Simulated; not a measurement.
# Angle-resolved view of monolayer LuBrO, part 3 of 4

How far below the vacuum do the levels of monolayer LuBrO lie, and where along the normal do they sit?

DFT, r2SCAN, plane-wave PAW, default files, scalar-relativistic (the session's first sound run).

So far, ionisation potential, upper face (eV): step 3 (relaxation) 7.57.

### 4. Bands by layer (continued)

Simulated valence spectra by photon energy, shown to 13 eV, since a deeper line would dwarf them at some energies; the 100 % can be that line's tail at the edge; this run's widths, added to any smearing of the DOS itself: Gaussian 0.3 eV, Lorentzian 0.1 eV. Table of intensity by binding energy, zero at the valence-band maximum; values in % of the maximum within 13 eV:

| binding energy (eV) | 21.2 eV | 60 eV | 1486.7 eV | 2150 eV | 8047.8 eV |
| --- | --- | --- | --- | --- | --- |
| -1.0 | 0.895 | 0.380 | 0.140 | 0.149 | 0.252 |
| -0.5 | 2.20 | 0.839 | 0.235 | 0.259 | 0.507 |
| 0.0 | 28.3 | 9.77 | 1.29 | 1.58 | 4.66 |
| 0.5 | 98.5 | 28.4 | 4.61 | 5.76 | 17.8 |
| 1.0 | 71.6 | 25.3 | 5.55 | 6.33 | 14.5 |
| 1.5 | 50.5 | 18.8 | 8.89 | 9.49 | 15.9 |
| 2.0 | 51.4 | 72.0 | 69.0 | 69.2 | 70.7 |
| 2.5 | 43.3 | 49.6 | 39.3 | 39.5 | 41.0 |
| 3.0 | 55.5 | 36.8 | 7.92 | 8.22 | 11.4 |
| 3.5 | 37.0 | 22.7 | 2.42 | 2.64 | 5.17 |
| 4.0 | 24.0 | 14.5 | 1.17 | 1.33 | 3.21 |
| 4.5 | 2.60 | 1.65 | 0.290 | 0.307 | 0.512 |
| 5.0 | 0.682 | 0.463 | 0.160 | 0.165 | 0.229 |
| 5.5 | 0.402 | 0.278 | 0.112 | 0.115 | 0.160 |
| 6.0 | 0.277 | 0.194 | 0.0831 | 0.0858 | 0.124 |
| 6.5 | 0.206 | 0.145 | 0.0647 | 0.0670 | 0.102 |
| 7.0 | 0.160 | 0.114 | 0.0520 | 0.0542 | 0.0877 |
| 7.5 | 0.129 | 0.0932 | 0.0430 | 0.0450 | 0.0789 |
| 8.0 | 0.106 | 0.0784 | 0.0363 | 0.0383 | 0.0738 |
| 8.5 | 0.0895 | 0.0676 | 0.0312 | 0.0334 | 0.0718 |
| 9.0 | 0.0764 | 0.0597 | 0.0274 | 0.0298 | 0.0728 |
| 9.5 | 0.0661 | 0.0540 | 0.0246 | 0.0272 | 0.0770 |
| 10.0 | 0.0578 | 0.0502 | 0.0226 | 0.0257 | 0.0856 |
| 10.5 | 0.0509 | 0.0484 | 0.0215 | 0.0252 | 0.101 |
| 11.0 | 0.0453 | 0.0488 | 0.0214 | 0.0264 | 0.129 |
| 11.5 | - | 0.0532 | 0.0231 | 0.0305 | 0.184 |
| 12.0 | - | 0.0670 | 0.0292 | 0.0421 | 0.314 |
| 12.5 | - | 0.119 | 0.0537 | 0.0858 | 0.767 |

Maxima picked by a test of local sharpness, so broad peaks and shoulders can be missing; peaks within 0.45 eV of a curve's cut are left out. Valence peaks, by row:

| photon energy (eV) | binding energy (eV) | height (% of the maximum within 13 eV) | main shell | its share (%) |
| --- | --- | --- | --- | --- |
| 21.2 | 3.055 | 56.24 | O 2p | 61.7 |
| 21.2 | 2.205 | 58.2 | Br 4p | 55.14 |
| 21.2 | 1.555 | 51.23 | Br 4p | 65.49 |
| 21.2 | 0.5052 | 100 | Br 4p | 67.75 |
| 60 | 25.21 | 64.37 | Lu 5p | 97.22 |
| 60 | 16.91 | 15.3 | O 2s | 89.77 |
| 60 | 13.41 | 6.544 | Br 4s | 81.65 |
| 60 | 2.955 | 37.1 | O 2p | 73.58 |
| 60 | 2.205 | 100 | Lu 4f | 90.71 |
| 60 | 0.9552 | 26.28 | O 2p | 72.98 |
| 60 | 0.4552 | 29.04 | O 2p | 78.5 |
| 1487 | 25.21 | 13.17 | Lu 5p | 99.6 |
| 1487 | 2.205 | 100 | Lu 4f | 98.72 |
| 2150 | 25.21 | 25.15 | Lu 5p | 99.7 |
| 2150 | 13.41 | 5.548 | Br 4s | 94.46 |
| 2150 | 2.205 | 100 | Lu 4f | 98.07 |
| 2150 | 0.9552 | 6.415 | Lu 4f | 59.66 |
| 8048 | 25.21 | 289.1 | Lu 5p | 99.88 |
| 8048 | 16.91 | 9.389 | O 2s | 76.83 |
| 8048 | 13.41 | 56.41 | Br 4s | 97.24 |
| 8048 | 2.205 | 100 | Lu 4f | 91.23 |
| 8048 | 0.5052 | 18.13 | Br 4p | 81.93 |

From the valence-band maximum. The planar mean, electrostatic potential by z:

| z (Å) | planar mean, electrostatic potential (eV) |
| --- | --- |
| 0.0 | 7.57 |
| 0.5 | 7.57 |
| 1.0 | 7.57 |
| 1.5 | 7.57 |
| 2.0 | 7.57 |
| 2.5 | 7.57 |
| 3.0 | 7.57 |
| 3.5 | 7.57 |
| 4.0 | 7.57 |
| 4.5 | 7.57 |
| 5.0 | 7.56 |
| 5.5 | 7.51 |
| 6.0 | 7.22 |
| 6.5 | 5.82 |
| 7.0 | -0.760 |
| 7.5 | -6.01 |
| 8.0 | -3.52 |
| 8.5 | -3.21 |
| 9.0 | -8.60 |
| 9.5 | -6.58 |
| 10.0 | -6.23 |
| 10.5 | -6.19 |
| 11.0 | -6.73 |
| 11.5 | -8.48 |
| 12.0 | -3.01 |
| 12.5 | -3.68 |
| 13.0 | -5.94 |
| 13.5 | -0.486 |
| 14.0 | 5.90 |
| 14.5 | 7.24 |
| 15.0 | 7.51 |
| 15.5 | 7.56 |
| 16.0 | 7.57 |
| 16.5 | 7.57 |
| 17.0 | 7.57 |
| 17.5 | 7.57 |
| 18.0 | 7.57 |
| 18.5 | 7.57 |
| 19.0 | 7.57 |
| 19.5 | 7.57 |
| 20.0 | 7.57 |

The intensity has structure finer than the step of the table below, so its rows give means over 1 eV, whole bins alone (the curve runs from -27.4 to 1.47 eV). Peaks (eV: height): Br K-beta valence -1.0: 100.0; Br K-beta valence, E along x -1.2: 97.5; Br K-beta valence, E along y -1.2: 97.5; Br K-beta valence, E along z -0.7: 110; Br L3-N1 -13.4: 99.9.

Shapes are the site's partial DOS without matrix elements, which overweights lines from ligand s bands. Intensity against emission energy less the core level's binding energy, zero at the valence-band maximum; means over each step; 7 of 9 lines; values in % of the unpolarised maximum:

| emission energy less the core level's binding energy (eV) | Br K-beta valence | Br K-beta valence, E along x | Br K-beta valence, E along y | Br K-beta valence, E along z | Br L3-N1 | O K | O K, E along x |
| --- | --- | --- | --- | --- | --- | --- | --- |
| -26 | 0.518 | 0.534 | 0.534 | 0.485 | 0.295 | 1.32 | 1.55 |
| -25 | 0.559 | 0.578 | 0.578 | 0.521 | 0.343 | 2.74 | 2.94 |
| -24 | 0.520 | 0.531 | 0.531 | 0.497 | 0.359 | 0.214 | 0.214 |
| -23 | 0.509 | 0.515 | 0.515 | 0.498 | 0.423 | 0.0424 | 0.0442 |
| -22 | 0.533 | 0.537 | 0.537 | 0.527 | 0.524 | 0.0305 | 0.0315 |
| -21 | 0.577 | 0.579 | 0.579 | 0.573 | 0.670 | 0.0281 | 0.0287 |
| -20 | 0.635 | 0.637 | 0.637 | 0.632 | 0.890 | 0.0286 | 0.0291 |
| -19 | 0.709 | 0.710 | 0.710 | 0.707 | 1.24 | 0.0310 | 0.0316 |
| -18 | 0.802 | 0.802 | 0.802 | 0.801 | 1.87 | 0.0459 | 0.0518 |
| -17 | 0.913 | 0.915 | 0.915 | 0.908 | 3.09 | 0.103 | 0.131 |
| -16 | 1.04 | 1.05 | 1.05 | 1.02 | 6.04 | 0.0545 | 0.0597 |
| -15 | 1.20 | 1.21 | 1.21 | 1.17 | 17.2 | 0.0513 | 0.0509 |
| -14 | 1.42 | 1.44 | 1.44 | 1.38 | 66.5 | 0.105 | 0.0834 |
| -13 | 1.66 | 1.68 | 1.68 | 1.61 | 77.0 | 0.124 | 0.103 |
| -12 | 1.94 | 1.97 | 1.97 | 1.89 | 21.7 | 0.0860 | 0.0857 |
| -11 | 2.34 | 2.38 | 2.38 | 2.28 | 6.95 | 0.105 | 0.106 |
| -10 | 2.91 | 2.96 | 2.96 | 2.82 | 3.38 | 0.136 | 0.137 |
| -9 | 3.73 | 3.80 | 3.80 | 3.59 | 2.01 | 0.183 | 0.185 |
| -8 | 4.97 | 5.08 | 5.08 | 4.75 | 1.35 | 0.263 | 0.267 |
| -7 | 6.98 | 7.16 | 7.16 | 6.61 | 0.994 | 0.417 | 0.427 |
| -6 | 10.5 | 10.9 | 10.9 | 9.90 | 0.821 | 0.807 | 0.844 |
| -5 | 17.6 | 18.2 | 18.2 | 16.3 | 0.919 | 4.88 | 5.72 |
| -4 | 31.8 | 33.6 | 33.6 | 28.1 | 1.49 | 49.4 | 55.1 |
| -3 | 55.8 | 60.4 | 60.4 | 46.5 | 1.54 | 89.0 | 83.1 |
| -2 | 84.0 | 88.4 | 88.4 | 75.2 | 1.45 | 43.7 | 43.4 |
| -1 | 98.2 | 94.7 | 94.7 | 105 | 1.13 | 67.4 | 62.9 |
| 0 | 77.0 | 69.9 | 69.9 | 91.3 | 0.629 | 44.1 | 47.3 |

Sums over each group's atoms; left-over states aren't shared out by site. Site centres, by row:

| group | element | shell | occupied states | centre of occupied part (eV) | centre up to the window's top (eV) |
| --- | --- | --- | --- | --- | --- |
| layer 1 | Br | 4s | 1.822 | -13.14 | -11.77 |
| layer 1 | Br | 4p | 5.431 | -1.322 | -0.8787 |
| layer 2 | Lu | 6s | 0.388 | -8.903 | -0.01967 |
| layer 2 | Lu | 5p | 5.77 | -25.33 | -25.33 |
| layer 2 | Lu | 5d | 1.668 | -6.033 | 3.218 |
| layer 2 | Lu | 4f | 13.99 | -2.177 | -2.176 |
| layer 3 | O | 2s | 3.309 | -17.11 | -15.92 |
| layer 3 | O | 2p | 9.975 | -2.465 | -2.058 |
| inner group | Lu | 6s | 0.388 | -8.903 | -0.01967 |
| inner group | Lu | 5p | 5.77 | -25.33 | -25.33 |
| inner group | Lu | 5d | 1.668 | -6.033 | 3.218 |
| inner group | Lu | 4f | 13.99 | -2.177 | -2.176 |
| other layers | Br | 4s | 1.822 | -13.14 | -11.77 |
| other layers | Br | 4p | 5.431 | -1.322 | -0.8787 |

Window up to 7.9 eV. Shell moments, by row:

| element | shell | occupied states an atom | centre of occupied part (eV) | rms width of occupied part (eV) | centre up to the window's top (eV) | rms width up to the window's top (eV) |
| --- | --- | --- | --- | --- | --- | --- |
| Br | 4s | 1.822 | -13.14 | 1.784 | -11.77 | 5.35 |
| Br | 4p | 5.431 | -1.322 | 1.358 | -0.8787 | 2.319 |
| Lu | 6s | 0.388 | -8.903 | 7.399 | -0.01967 | 9.068 |
| Lu | 5p | 5.77 | -25.33 | 0.2352 | -25.33 | 0.2352 |
| Lu | 6p* | 0.2813 | -9.018 | 7.438 | 2.827 | 8.11 |
| Lu | 5d | 1.668 | -6.033 | 6.459 | 3.218 | 6.78 |
| Lu | 4f | 13.99 | -2.177 | 0.5439 | -2.176 | 0.5576 |
| O | 2s | 1.654 | -17.11 | 2.935 | -15.92 | 5.957 |
| O | 2p | 4.988 | -2.465 | 3.04 | -2.058 | 3.537 |

Shapes are the site's partial DOS without matrix elements, which overweights lines from ligand s bands. Emission peaks, by row:

| line | energy (eV) | height (%) |
| --- | --- | --- |
| Br K-beta valence | -1.005 | 100 |
| Br K-beta valence, E along x | -1.255 | 97.58 |
| Br K-beta valence, E along y | -1.255 | 97.58 |
| Br K-beta valence, E along z | -0.7052 | 110.4 |
| Br L3-N1 | -13.41 | 100 |
| O K | -3.105 | 100 |
| O K | -0.6052 | 80.82 |
| O K, E along x | -3.255 | 93.19 |
| O K, E along x | -0.5052 | 79.38 |
| O K, E along y | -3.255 | 93.19 |
| O K, E along y | -0.5052 | 79.38 |
| O K, E along z | -3.005 | 117.5 |
| O K, E along z | -0.8052 | 89.39 |

The broadened DOS, unweighted empty DOS by E, zero at the valence-band maximum; read off at these points:

E (eV), broadened DOS, unweighted empty DOS (states/eV/cell) and a bar:
```
      4.0       0.00 
      4.5       0.00 
      5.0       0.17 #
      5.5       2.06 ###########
      6.0       3.43 ##################
      6.5       4.10 ######################
      7.0       5.63 ##############################
```

The spectra weight each projected shell by its atomic cross section (Dirac–Hartree–Slater) and angular factor, for unpolarised light with the analyser at 54.7° from the beam. Broadening, on top of any smearing of the DOS itself: a Gaussian of 0.3 eV and a Lorentzian of 0.1 eV plus 0 times the binding energy (full widths), Fermi edge at 20 K. Each atom is damped by exp[−depth/(λ cos θ)], θ = 0° from the normal, λ from the universal curve. Curves are cut 10 eV under the photon energy, above any shell that the free atom's threshold puts out of reach, or at the lower edge of the window: 11.2 eV at 21.2 eV, 27.5 eV at 60 eV, 27.5 eV at 1486.7 eV, 27.5 eV at 2150 eV and 27.5 eV at 8047.8 eV. A star in tables and legends marks shells that hold the states left over by the projection (0.2 % of the filled ones), a stand-in for orbitals that the files don't project on. Dipole terms alone, which is rough above 3 keV; no background, satellites or final-state effects.

Share of each shell in the spectrum's area (%), by photon energy:

| shell | 21.2 eV | 60 eV | 1486.7 eV | 2150 eV | 8047.8 eV |
| --- | --- | --- | --- | --- | --- |
| Br 4s | 0.0 | 1.6 | 2.1 | 3.2 | 9.5 |
| Br 4p | 48.5 | 2.9 | 4.3 | 5.6 | 7.1 |
| Lu 5p | 0.0 | 22.3 | 11.1 | 18.5 | 60.8 |
| Lu 5d | 11.4 | 3.2 | 1.1 | 1.6 | 2.0 |
| Lu 4f | 3.5 | 30.8 | 79.7 | 69.2 | 18.3 |
| O 2s | 0.0 | 5.2 | 1.4 | 1.6 | 1.6 |
| O 2p | 36.5 | 34.1 | 0.3 | 0.2 | 0.1 |

Cross sections used, in Mb an electron:

| shell | 21.2 eV | 60 eV | 1486.7 eV | 2150 eV | 8047.8 eV |
| --- | --- | --- | --- | --- | --- |
| Br 4s | - | 0.093 | 0.0013 | 6.3e-4 | 3.9e-5 |
| Br 4p | 3.2 | 0.057 | 8.7e-4 | 3.7e-4 | 9.9e-6 |
| Lu 5p | - | 0.49 | 0.0022 | 0.0012 | 8.0e-5 |
| Lu 5d | 3.4 | 0.24 | 7.5e-4 | 3.4e-4 | 8.9e-6 |
| Lu 4f | 0.092 | 0.28 | 0.0063 | 0.0018 | 9.9e-6 |
| O 2s | - | 0.41 | 9.4e-4 | 3.5e-4 | 7.3e-6 |
| O 2p | 2.7 | 0.89 | 6.3e-5 | 1.6e-5 | 9.4e-8 |

Regions along c: top from 11.3 to 17.0 Å, middle from 9.2 to 11.3 Å. The top region's edge passes close to a layer, so the weights are only a guide.

States with weight above 0.08 nearest the zero at M of the zone, within the window kept, -4.2 to 7.7 eV (levels that the program groups as degenerate share a row):

| E (eV) | weight, total | weight, top | weight, middle |
| --- | --- | --- | --- |
| -2.31 | 2.00 | 0.82 | 0.36 |
| -2.31 | 2.00 | 0.78 | 0.44 |
| -2.19 | 2.00 | 0.50 | 1.01 |
| -2.15 | 2.00 | 0.55 | 0.91 |
| -2.15 | 2.00 | 0.61 | 0.77 |
| -2.13 | 2.00 | 0.61 | 0.77 |
| -2.09 | 2.00 | 0.64 | 0.71 |
| -0.81 | 2.00 | 0.27 | 1.47 |
| -0.54 | 2.00 | 0.85 | 0.31 |
| -0.48 | 2.00 | 0.17 | 1.67 |

States with weight above 0.08 nearest the zero at Γ of the zone, within the window kept, -4.2 to 7.7 eV (levels that the program groups as degenerate share a row):

| E (eV) | weight, total | weight, top | weight, middle |
| --- | --- | --- | --- |
| -2.15 | 2.00 | 0.56 | 0.87 |
| -2.15 | 1.00 | 0.25 | 0.49 |
| -2.12 | 2.00 | 0.53 | 0.92 |
| -2.12 | 1.00 | 0.26 | 0.48 |
| -2.02 | 1.00 | 0.25 | 0.50 |
| -1.37 | 1.00 | 0.45 | 0.10 |
| -0.84 | 2.00 | 0.60 | 0.80 |
| -0.47 | 2.00 | 0.98 | 0.05 |
| -0.31 | 1.00 | 0.38 | 0.25 |
| 0.00 | 2.00 | 0.52 | 0.96 |

States with weight above 0.08 nearest the zero at X of the zone, within the window kept, -4.2 to 7.7 eV (levels that the program groups as degenerate share a row):

| E (eV) | weight, total | weight, top | weight, middle |
| --- | --- | --- | --- |
| -2.41 | 2.00 | 0.59 | 0.82 |
| -2.20 | 2.00 | 0.54 | 0.91 |
| -2.19 | 2.00 | 0.53 | 0.94 |
| -2.15 | 2.00 | 0.54 | 0.92 |
| -2.15 | 2.00 | 0.55 | 0.89 |
| -1.88 | 2.00 | 0.46 | 1.07 |
| -1.81 | 2.00 | 0.55 | 0.90 |
| -1.05 | 2.00 | 0.37 | 1.25 |
| -0.74 | 2.00 | 0.79 | 0.41 |
| -0.18 | 2.00 | 0.93 | 0.15 |

The largest force component on a free atom is 0.032 eV/Å, a little over the usual target of 0.03 eV/Å.

### 5. With spin–orbit coupling

This step: DFT, r2SCAN, plane-wave PAW, default files, with spin-orbit coupling.

Spin–orbit coupling splits and shifts levels of heavy atoms, so the bands are solved again with spinors.

input.yaml reads:

```yaml
crystal:
  lattice:
    - [3.7646, 0.0, 0.0]
    - [0.0, 3.7646, 0.0]
    - [0.0, 0.0, 20.4835656]
  atoms:
    - { symbol: Br, position: [0.0, 0.5, 0.6343055328] }
    - { symbol: Lu, position: [0.5, 0.0, 0.5536862373] }
    - { symbol: O, position: [0.5, 0.5, 0.5] }
    - { symbol: O, position: [0.0, 0.0, 0.5] }
    - { symbol: Lu, position: [0.0, 0.5, 0.4463137627] }
    - { symbol: Br, position: [0.5, 0.0, 0.3656944672] }
kpoints:
  mp_grid: { grid: [8, 8, 1] }
  band_path:
    path: [[0.5, 0.5, 0.0], [0.0, 0.0, 0.0], [0.5, 0.0, 0.0], [0.5, 0.5, 0.0]]
    npoints: 20
scf:
  occupations: { method: fermi_dirac, width: 0.02 }
  n_extra_bands: 18
hamiltonian:
  xc: r2scan
  pseudopotentials: { kind: paw_fr }
output:
  forces: true
  write_potential: true
  volumetric_format: []
  fatbands: true
magnetization:
  noncollinear: true
  spin_orbit: true
```

Run with:

```
$ dft run input.yaml --threads 4 --pin off --max-ram 12288MiB --backend cpu --events-out ev --progress --plain --runs-dir out
```

Numbers of over 12 decimals in the logs are rounded to 6 here.

Log:

```text
[...]
non-collinear run that drives no moment, with spin-orbit: no starting moment large enough to seed its density (crystal.atoms[].spin), no starting occupations that ask for one, no magnetisation constraint and no magnetic field, so the semilocal B_xc is pinned to zero
Crystal: 6 atoms, lattice volume = 290.297 Å³
Basis set: ecut = 500 eV, 7379 PW (Γ), exchange–correlation on 120×120×600 points (64 copies of the dense FFT grid, shifted against one another)
Bands: 94, of which v1, the nominal top of the filled ones, is band 76 counted from 1 (75 counted from 0)
Symmetry: 16 space group operations + 16 with time reversal
[...]
k-points: 15 of 64
Projection manifold: j_resolved (fully-relativistic pseudo-atomic orbitals)
[...]
SCF iter   1: F=—  HF=-36172.269676 eV  |F-HF|=—  |Δ(HF+E_count)|=         —  Δρ=7.14e-2  dr2=1.92e1  dr2_τ=3.45e-1  dr2_m=0.00e0 (ungated)  ethr=3.10e-3  |M|=0.00e0 ∫|m|=0.00e0 μB  |m|>n=0.0e0 m-floor=0.0e0 τ_xc=0.0e0  β_m=0.30  ⟨swp⟩=7.2  Hψ=3649  notcnv=0  defer=16
[...]
spin=Noncollinear: Resta preconditioning applied to the charge; magnetization (m_x, m_y, m_z) channels mix plain (no charge-response kernel on spin).
SCF iter   2: F=—  HF=-36167.842761 eV  |F-HF|=—  |Δ(HF+E_count)|=    4.43e0  Δρ=2.73e-2  dr2=3.50e0  dr2_τ=5.98e-2  dr2_m=0.00e0 (ungated)  ethr=3.10e-3  |M|=0.00e0 ∫|m|=0.00e0 μB  |m|>n=0.0e0 m-floor=0.0e0 τ_xc=0.0e0  β_m=0.39  ⟨swp⟩=3.2  Hψ=1467  notcnv=0  defer=188
[...]
SCF iter  10: F=-36167.304023 eV  HF=-36167.304023 eV  |F-HF|=5.09e-9  |Δ(HF+E_count)|=   1.07e-8  Δρ=1.30e-6  dr2=6.02e-9  dr2_τ=7.30e-11  dr2_m=0.00e0 (ungated)  ethr=1.32e-10  |M|=0.00e0 ∫|m|=0.00e0 μB  |m|>n=0.0e0 m-floor=0.0e0 τ_xc=0.0e0  ⟨swp⟩=10.6  Hψ=5394  notcnv=0
SCF 1 converged in 10 iterations: F = -36167.304023 eV  dr2 = 6.02e-9
[...]
SCF converged after 10 iterations
Magnetization: |M| = 0.0000 μB,  M = (+0.0000, +0.0000, +0.0000) μB
Absolute magnetization: 0.0000 μB (∫|m|)
  site 0: m = (+0.0000, +0.0000, +0.0000) μB, |m| = 0.0000 μB  (R = 1.29 Å)
  site 1: m = (+0.0000, +0.0000, +0.0000) μB, |m| = 0.0000 μB  (R = 0.90 Å)
  site 2: m = (+0.0000, +0.0000, +0.0000) μB, |m| = 0.0000 μB  (R = 0.90 Å)
  site 3: m = (+0.0000, +0.0000, +0.0000) μB, |m| = 0.0000 μB  (R = 0.90 Å)
  site 4: m = (+0.0000, +0.0000, +0.0000) μB, |m| = 0.0000 μB  (R = 0.90 Å)
  site 5: m = (+0.0000, +0.0000, +0.0000) μB, |m| = 0.0000 μB  (R = 1.29 Å)
Free energy (F): -36167.304023 eV
[...]
Internal energy: -36167.304023 eV  (E = F + TS)
E sigma→0 (E₀):  -36167.304023 eV
Fermi energy:    1.223183 eV
[...]
--- Forces (eV/Å), atoms counted from 1 ---
  atom   1  Br    -0.00000000     0.00000000     0.02751701
  atom   2  Lu     0.00000000     0.00000000    -0.00861118
  atom   3  O      0.00000000    -0.00000000    -0.00000000
  atom   4  O      0.00000000    -0.00000000    -0.00000000
  atom   5  Lu     0.00000000     0.00000000     0.00861118
  atom   6  Br     0.00000000     0.00000000    -0.02751701
  max |Σ_I F_I| component: 1.28e-16 eV/Å
--- Band table (eV; the first three rows and the last of 15) ---
  k-point 0: bands = [... 72 lower, -1.3933, -1.3933, -1.2409, -1.2409, 3.6865, 3.6865, 3.8722, 3.8722, ... 14 higher]
  k-point 1: bands = [... 72 lower, -1.5323, -1.5323, -1.3376, -1.3376, 4.0586, 4.0586, 4.2933, 4.2933, ... 14 higher]
  k-point 2: bands = [... 72 lower, -1.6008, -1.6008, -1.3844, -1.3844, 4.6992, 4.6992, 4.9426, 4.9426, ... 14 higher]
  k-point 14: bands = [... 72 lower, -1.7264, -1.7264, -1.7264, -1.7264, 4.1759, 4.1759, 4.1759, 4.1759, ... 14 higher]
```

The job ended after 3 min (4 threads of Intel Xeon Platinum 8375C at 2.90GHz (Ice Lake), shared host; peak memory 3.6 GiB; 12 min of CPU time).

This step gave:

- free energy: -36167.3040 eV
- Fermi energy: 1.223 eV
- gap on the k-mesh: 4.927 eV
- gap on the path: 4.927 eV
- least direct gap on the path: 4.927 eV
- valence top on path: 0 eV
- ionisation potential, upper face: 7.435 eV
- upper vacuum level less the lowest empty level (Kohn–Sham affinity): 2.507 eV
- ionisation potential, lower face: 7.435 eV

The electronic bands at the labelled points (eV, zero at the valence-band maximum; v1 is the highest filled band, c1 the lowest empty one):

| point | v4 | v3 | v2 | v1 |
| --- | --- | --- | --- | --- |
| M | -0.49 | -0.49 | -0.49 | -0.49 |
| halfway | -0.45 | -0.45 | -0.25 | -0.25 |
| Γ | -0.15 | -0.15 | 0.00 | 0.00 |
| halfway | -0.36 | -0.36 | -0.14 | -0.14 |
| X | -0.27 | -0.27 | -0.27 | -0.27 |
| halfway | -0.64 | -0.64 | -0.60 | -0.60 |
| M | -0.49 | -0.49 | -0.49 | -0.49 |

Side by side:

| quantity | this run | base run | difference |
| --- | --- | --- | --- |
| ionisation potential, upper face (eV) | 7.4347 | 7.5743 | -0.140 |
| upper vacuum level less the lowest empty level (Kohn–Sham affinity) (eV) | 2.5073 | 2.5048 | 0.00250 |
| gap on the k-mesh (eV) | 4.9273 | 5.0695 | -0.142 |

One result that differs is the gap on the k-mesh, 4.93 eV against 5.07 eV.

(Continued in part 4 of 4.)

[Logs are printed without paths, hosts, clocks, repeated set-up lines and the standing remarks that a program may print on its own settings, such as how far it seeks lower states.]

[Hosts, paths, dates, database ids (printed as entryN), source tags and the programs' standing remarks are cut or masked in the printed files.]

[Maps of the electrostatic potential energy from the program leave out the sawtooth potential of an applied field or a dipole correction, so their vacuum need not be flat; work functions include it.]
